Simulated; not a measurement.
In doubt: masses and optical values from hybrid runs of this build are listed as unsure, which bears on the screening that GW takes from such a start.

Two G0W0 runs on Sr2Ta2O7 (Cmcm).

```
Sr Ta O
1.0
     1.98040  -13.68659    0.00000
     1.98040   13.68659    0.00000
     0.00000    0.00000    5.71143
Sr Ta O
4 4 14
Direct
  0.28630 0.71370 0.75000
  0.71370 0.28630 0.25000
  0.44685 0.55315 0.25000
  0.55315 0.44685 0.75000
  0.84053 0.15947 0.25000
  0.15947 0.84053 0.75000
  0.94509 0.05491 0.75000
  0.05491 0.94509 0.25000
  0.00000 0.00000 0.00000
  0.00000 0.00000 0.50000
  0.54672 0.45328 0.25000
  0.45328 0.54672 0.75000
  0.90090 0.09910 0.00811
  0.09910 0.90090 0.99189
  0.09910 0.90090 0.50811
  0.90090 0.09910 0.49189
  0.79385 0.20615 0.48829
  0.20615 0.79385 0.51171
  0.20615 0.79385 0.98829
  0.79385 0.20615 0.01171
  0.35098 0.64902 0.25000
  0.64902 0.35098 0.75000
```

The cell and positions are those that the Materials Project relaxed with its own functionals (PBE, PBE+U or r2SCAN), kept fixed. Spin-orbit coupling is left out unless a run names it. PAW set soft_2, made with PBE.

The first (start HSE06, 4×4×2 mesh, 429 empty bands, screening to 72 eV; 1 × NVIDIA GB200 (shared by 2 runs) with 24 threads of Arm Neoverse V2, shared host) gave, on its mesh: starting gap 4.43 eV, G0W0 gap 5.08 eV, RPA ε∞ (mean) 3.48, 82 s.

Q: The second changes start from HSE06 to PBE0. What does it give?

It gave: starting gap 5.19 eV, G0W0 gap 5.30 eV, RPA ε∞ (mean) 3.30, 78 s. The G0W0 gap moves by +0.22 eV, +0.76 eV from the start and −0.54 eV from the correction. Σc changes by −0.14 eV at the valence top and +0.10 eV at the conduction bottom, and Σx − Vxc between them by −0.78 eV.

Limits: not at the basis limit; no spin-orbit coupling; coarse k mesh.

[Paths, hosts, dates, memory and timing lines, banners, echoed tables and standing remarks are left out of the program output.]

[Logs are printed without paths, hosts, clocks, repeated set-up lines and the standing remarks that a program may print on its own settings, such as how far it seeks lower states.]

[Runs of the session that timed out or met a known fault of the program may be left out.]

[Cells called generated may have been cut or substituted from an entry of the Crystallography Open Database or the Materials Project.]

[Hosts, paths, dates, database ids (printed as entryN), source tags and the programs' standing remarks are cut or masked in the printed files.]
